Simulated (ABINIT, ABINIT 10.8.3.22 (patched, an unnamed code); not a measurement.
# A GW chain in ABINIT: Na2H6Pt (Fm-3m)

How does a plane-wave GW calculation on Na2H6Pt (Fm-3m) run from the first input to the gap?

Program: ABINIT 10.8.3.22 (patched build). Level of theory: LDA and many-body steps on it, plane waves. Results are calculated unless marked as measured.

**1. The starting structure**

The structure is cubic, space group Fm-3m (No. 225). Conventional cell: a = 7.259 Å, b = 7.259 Å, c = 7.259 Å, α = 90.00°, β = 90.00°, γ = 90.00°. Na has 12 H at 2.57 Å nearest. Nearest to H lie 1 Pt at 1.64 Å and 4 H at 2.32 Å and 4 Na at 2.57 Å. Pt has 6 H at 1.64 Å nearest. Farther neighbours are not listed.

The cell and positions are those that the Materials Project relaxed with its own functionals (PBE, PBE+U or r2SCAN), kept fixed. Spin-orbit coupling is left out unless a step names it.

**2. Ground state**

This step: ABINIT 10.8.3.22 (patched build); DFT, LDA, plane waves, norm-conserving pseudopotentials.

The ground-state density comes first.

Contents of run.abi:

```
acell 3*1.0 Angstrom
rprim 
  0.000000000000 3.629315950000 3.629315950000
  3.629315950000 0.000000000000 3.629315950000
  3.629315950000 3.629315950000 0.000000000000
ntypat 3
znucl 11 1 78
natom 9
typat 1 1 2 2 2 2 2 2 3
xred 
  0.750000000000 0.750000000000 0.750000000000
  0.250000000000 0.250000000000 0.250000000000
  0.774464350000 0.774464350000 0.225535650000
  0.225535650000 0.774464350000 0.225535650000
  0.774464350000 0.225535650000 0.225535650000
  0.225535650000 0.225535650000 0.774464350000
  0.774464350000 0.225535650000 0.774464350000
  0.225535650000 0.774464350000 0.774464350000
  0.000000000000 0.000000000000 0.000000000000
pp_dirpath "pseudos"
pseudos "Na.upf, H.upf, Pt.upf"
ecut 38
ngkpt 6 6 6
nshiftk 1
shiftk 0 0 0
kptopt 1
chksymbreak 0
nband 29
occopt 1
tolvrs 1e-10
nstep 60
prtwf 0
optforces 0
optstress 0
indata_prefix "in"
outdata_prefix "out"
tmpdata_prefix "tmp"
```

Started as:

```bash
> abinit run.abi > log
```

Numbers of over 12 decimals in the logs are rounded to 6 here.

Output:

```text
.Version 10.8.3.22 of ABINIT. v10.8.2 released Aug 2026.

 Symmetries : space group Fm -3 m (#225); Bravais cF (face-center cubic)
================================================================================
 Values of the parameters that define the memory need of the present run
     intxc =       0    ionmov =       0      iscf =       7    lmnmax =       8
     lnmax =       8     mgfft =      54  mpssoang =       4    mqgrid =    3001
     natom =       9  nloc_mem =       1    nspden =       1   nspinor =       1
    nsppol =       1      nsym =      48    n1xccc =    2501    ntypat =       3
    occopt =       1   xclevel =       1
-    mband =          29        mffmem =           1         mkmem =          16
       mpw =        7243          nfft =      157464          nkpt =          16
================================================================================
  Rough estimation (10% accuracy) of disk space for files :
================================================================================

--------------------------------------------------------------------------------
------------- Echo of variables that govern the present computation ------------
--------------------------------------------------------------------------------
 -outvars: echo values of preprocessed input variables --------
            acell      1.8897261259E+00  1.8897261259E+00  1.8897261259E+00 Bohr

      chksymbreak           0
             ecut      3.80000000E+01 Hartree
-          fftalg         112

              ixc       -1012
              kpt      0.00000000E+00  0.00000000E+00  0.00000000E+00
                       1.66666667E-01  0.00000000E+00  0.00000000E+00
                       3.33333333E-01  0.00000000E+00  0.00000000E+00
                       5.00000000E-01  0.00000000E+00  0.00000000E+00
                       1.66666667E-01  1.66666667E-01  0.00000000E+00
                       3.33333333E-01  1.66666667E-01  0.00000000E+00
                       5.00000000E-01  1.66666667E-01  0.00000000E+00
                      -3.33333333E-01  1.66666667E-01  0.00000000E+00
                      -1.66666667E-01  1.66666667E-01  0.00000000E+00
   [... 5 further rows ...]
                      -3.33333333E-01  3.33333333E-01  1.66666667E-01
                      -3.33333333E-01  5.00000000E-01  1.66666667E-01
         kptrlatt        6    0    0      0    6    0      0    0    6
          kptrlen      5.81955655E+01
P           mkmem          16
            natom           9
            nband          29
            ngfft          54      54      54
             nkpt          16
            nstep          60
             nsym          48
           ntypat           3
              occ      2.000000  2.000000  2.000000  2.000000  2.000000  2.000000
                       2.000000  2.000000  2.000000  2.000000  2.000000  2.000000
                       2.000000  2.000000  2.000000  2.000000  2.000000  2.000000
                       2.000000  2.000000  2.000000  0.000000  0.000000  0.000000
                       0.000000  0.000000  0.000000  0.000000  0.000000
        optforces           0
        optstress           0
            prtwf           0
            rprim      0.0000000000E+00  3.6293159500E+00  3.6293159500E+00
[...]
spgroup         225

           tolvrs      1.00000000E-10

             xred      7.5000000000E-01  7.5000000000E-01  7.5000000000E-01
[...]
znucl       11.00000    1.00000   78.00000

================================================================================

 chkinp: Checking input parameters for consistency.

================================================================================
== DATASET  1 ==================================================================
-   mpi_nproc: 1, omp_nthreads: -1 (-1 if OMP is not activated)

--- !DatasetInfo
iteration_state: {dtset: 1, }
dimensions: {natom: 9, nkpt: 16, mband: 29, nsppol: 1, nspinor: 1, nspden: 1, mpw: 7243, }
cutoff_energies: {ecut:  38.0, pawecutdg:  -1.0, }
electrons: {nelect:   4.20000000E+01, charge:   0.00000000E+00, occopt:   1.00000000E+00, tsmear:   1.00000000E-02, }

 Real(R)+Recip(G) space primitive vectors, cartesian coordinates (Bohr,Bohr^-1):
 R(1)=  0.0000000  6.8584132  6.8584132  G(1)= -0.0729032  0.0729032  0.0729032
 R(2)=  6.8584132  0.0000000  6.8584132  G(2)=  0.0729032 -0.0729032  0.0729032
 R(3)=  6.8584132  6.8584132  0.0000000  G(3)=  0.0729032  0.0729032 -0.0729032
 Unit cell volume ucvol=  6.4520976E+02 bohr^3
 Angles (23,13,12)=  6.00000000E+01  6.00000000E+01  6.00000000E+01 degrees

 getcut: wavevector=  0.0000  0.0000  0.0000  ngfft=  54  54  54
         ecut(hartree)=     38.000   => boxcut(ratio)=   2.00700

--- Pseudopotential description ------------------------------------------------
- Na Generated using ONCVPSP code by D. R. Hamann
- 11.00000   9.00000  180309                  znucl, zion, pspdat
12 -1012 1 -1 1968                            pspcod,pspxc,lmax,lloc,mmax
     nproj     2     2     0     0
  pspatm : epsatm=    9.37365322
         --- l  ekb(1:nproj) -->
[...]
pspatm: atomic psp has been read  and splines computed

- H Generated using ONCVPSP code by D. R. Hamann
-  1.00000   1.00000  180309                  znucl, zion, pspdat
[...]
pspatm : epsatm=    0.35439867
         --- l  ekb(1:nproj) -->
[...]
1   -0.275071
 pspatm: atomic psp has been read  and splines computed

- Pt Generated using ONCVPSP code by D. R. Hamann
- 78.00000  18.00000  180309                  znucl, zion, pspdat
12 -1012 3 -1 1340                            pspcod,pspxc,lmax,lloc,mmax
     nproj     2     2     2     2
  pspatm : epsatm=   26.53268550
         --- l  ekb(1:nproj) -->
[...]
pspatm: atomic psp has been read  and splines computed

   1.99106812E+03                                ecore*ucvol(ha*bohr**3)
--------------------------------------------------------------------------------

_setup2: Arith. and geom. avg. npw (full set) are    7218.551    7218.541

================================================================================

--- !BeginCycle
iteration_state: {dtset: 1, }
solver: {iscf: 7, nstep: 60, nline: 4, wfoptalg: 0, }
tolerances: {tolvrs: 1.00E-10, }

     iter   Etot(hartree)      deltaE(h)  residm     vres2
 ETOT  1  -225.25466943124    -2.253E+02 2.113E-01 5.032E+02
 ETOT  2  -225.30344454729    -4.878E-02 2.314E-02 1.395E+03
 ETOT  3  -225.48849650677    -1.851E-01 1.917E-03 2.218E+01
 ETOT  4  -225.49031091829    -1.814E-03 1.733E-03 1.281E-01
 ETOT  5  -225.49033939857    -2.848E-05 3.144E-04 1.605E-02
 ETOT  6  -225.49034172841    -2.330E-06 5.621E-04 2.259E-03
 ETOT  7  -225.49034198809    -2.597E-07 1.640E-04 4.454E-04
 ETOT  8  -225.49034201733    -2.924E-08 4.217E-04 1.478E-05
 ETOT  9  -225.49034201854    -1.213E-09 1.166E-04 2.347E-07
 ETOT 10  -225.49034201857    -2.487E-11 4.099E-04 1.055E-09
 ETOT 11  -225.49034201856     1.134E-11 1.250E-04 1.331E-10
 ETOT 12  -225.49034201855     7.390E-13 3.883E-04 6.485E-13

 At SCF step   12       vres2   =  6.49E-13 < tolvrs=  1.00E-10 =>converged.

--- !ResultsGS
iteration_state: {dtset: 1, }
comment   : Summary of ground state results
lattice_vectors:
- [  0.0000000,   6.8584132,   6.8584132, ]
- [  6.8584132,   0.0000000,   6.8584132, ]
- [  6.8584132,   6.8584132,   0.0000000, ]
lattice_lengths: [   9.69926,    9.69926,    9.69926, ]
lattice_angles: [ 60.000,  60.000,  60.000, ] # degrees, (23, 13, 12)
lattice_volume:   6.4520976E+02
convergence: {deltae:  7.390E-13, res2:  6.485E-13, residm:  3.883E-04, diffor:  0.000E+00, }
etotal    :  -2.25490342E+02
entropy   :   0.00000000E+00
fermie    :   1.13493423E-02
cartesian_stress_tensor: null
pressure_GPa: null
xred      :
- [  7.5000E-01,   7.5000E-01,   7.5000E-01, Na]
- [  2.5000E-01,   2.5000E-01,   2.5000E-01, Na]
- [  7.7446E-01,   7.7446E-01,   2.2554E-01,  H]
- [  2.2554E-01,   7.7446E-01,   2.2554E-01,  H]
- [  7.7446E-01,   2.2554E-01,   2.2554E-01,  H]
- [  2.2554E-01,   2.2554E-01,   7.7446E-01,  H]
- [  7.7446E-01,   2.2554E-01,   7.7446E-01,  H]
- [  2.2554E-01,   7.7446E-01,   7.7446E-01,  H]
- [  0.0000E+00,   0.0000E+00,   0.0000E+00, Pt]
cartesian_forces: null
force_length_stats: {min: null, max: null, mean: null, }

 Integrated electronic density in atomic spheres:
 ------------------------------------------------
 Atom  Sphere_radius  Integrated_density
[...]
================================================================================

 ----iterations are completed or convergence reached----

 Mean square residual over all n,k,spin=   87.710E-08; max=  38.830E-05
 reduced coordinates (array xred) for    9 atoms
[...]
0.774464350000      0.225535650000      0.225535650000
       0.225535650000      0.225535650000      0.774464350000
       0.774464350000      0.225535650000      0.774464350000
       0.225535650000      0.774464350000      0.774464350000
       0.000000000000      0.000000000000      0.000000000000
 rms dE/dt=  0.0000E+00; max dE/dt=  0.0000E+00; dE/dt below (all hartree)
    1       0.000000000000      0.000000000000      0.000000000000
    2       0.000000000000      0.000000000000      0.000000000000
    3       0.000000000000      0.000000000000      0.000000000000
    4       0.000000000000      0.000000000000      0.000000000000
    5       0.000000000000      0.000000000000      0.000000000000
    6       0.000000000000      0.000000000000      0.000000000000
    7       0.000000000000      0.000000000000      0.000000000000
    8       0.000000000000      0.000000000000      0.000000000000
    9       0.000000000000      0.000000000000      0.000000000000

 cartesian coordinates (angstrom) at end:
    1      5.443974     5.443974     5.443974
[...]
5      1.637080     3.629316     3.629316
    6      3.629316     3.629316     1.637080
    7      3.629316     5.621552     3.629316
    8      5.621552     3.629316     3.629316
    9      0.000000     0.000000     0.000000
 length scales=  1.889726125908  1.889726125908  1.889726125908 bohr
              =  1.000000000000  1.000000000000  1.000000000000 angstroms
 prteigrs : about to open file out_EIG
 Fermi (or HOMO) energy (hartree) =   0.01135   Average Vxc (hartree)=  -0.33608
 Eigenvalues (hartree) for nkpt=  16  k points:
 kpt#   1, nband= 29, wtk=  0.00463, kpt=  0.0000  0.0000  0.0000 (reduced coord)
  -3.56737   -1.87864   -1.87864   -1.87864   -1.78435   -1.78423   -0.77452   -0.77452
  -0.77452   -0.77369   -0.77369   -0.77369   -0.21577   -0.15236   -0.15236   -0.04400
  -0.04400   -0.04400    0.00262    0.00262    0.00262    0.21720    0.27850    0.27850
   0.31314    0.31314    0.31314    0.34362    0.34362
 prteigrs : prtvol=0 or 1, do not print more k-points.

--- !EnergyTerms
iteration_state     : {dtset: 1, }
comment             : Components of total free energy in Hartree
kinetic             :  9.56836201152055E+01
hartree             :  7.96655845690179E+01
xc                  : -3.90389689403540E+01
Ewald energy        : -1.10936313203840E+02
psp_core            :  3.08592374406643E+00
local_psp           : -2.31635107162823E+02
non_local_psp       : -2.23150811398280E+01
total_energy        : -2.25490342018555E+02
total_energy_eV     : -6.13590479140526E+03
band_energy         : -3.62047535110397E+01

== END DATASET(S) ==============================================================
================================================================================

 -outvars: echo values of variables after computation  --------
           etotal     -2.2549034202E+02
            nband          29
             nkpt          16
          spgroup         225
 [... the other variables as echoed above ...]

 Calculation completed.
```

Elapsed: 2.2 min, on 1 MPI rank of Arm Neoverse V2, shared host; peak memory 0.14 GiB.

This step gave:

```
total energy               : -6135.9048 eV
gap                        : 3.300 eV
k of the valence top       : -0.1667, 0.1667, 0
k of the conduction bottom : 0.5, 0.5, 0
least direct gap           : 4.115 eV
```

The gap is indirect, with the least direct gap 0.81 eV higher.

(Part 1 of 3 ends here.)

[Paths, hosts, dates, memory and timing lines, banners, echoed tables and standing remarks are left out of the program output.]

[Logs are printed without paths, hosts, clocks, repeated set-up lines and the standing remarks that a program may print on its own settings, such as how far it seeks lower states.]

[Runs of the session that timed out or met a known fault of the program may be left out.]

[Hosts, paths, dates, database ids (printed as entryN), source tags and the programs' standing remarks are cut or masked in the printed files.]

[G0W0 gaps are taken among the corrected bands and points alone; a level outside them can change the order at an edge.]

[Where the unnamed code stands beside ABINIT at settings called matched, ABINIT's density can come from a denser mesh and the files from another edition; pairs whose starting gaps differed by over 0.03 eV were left out, so agreement reads better than it is.]
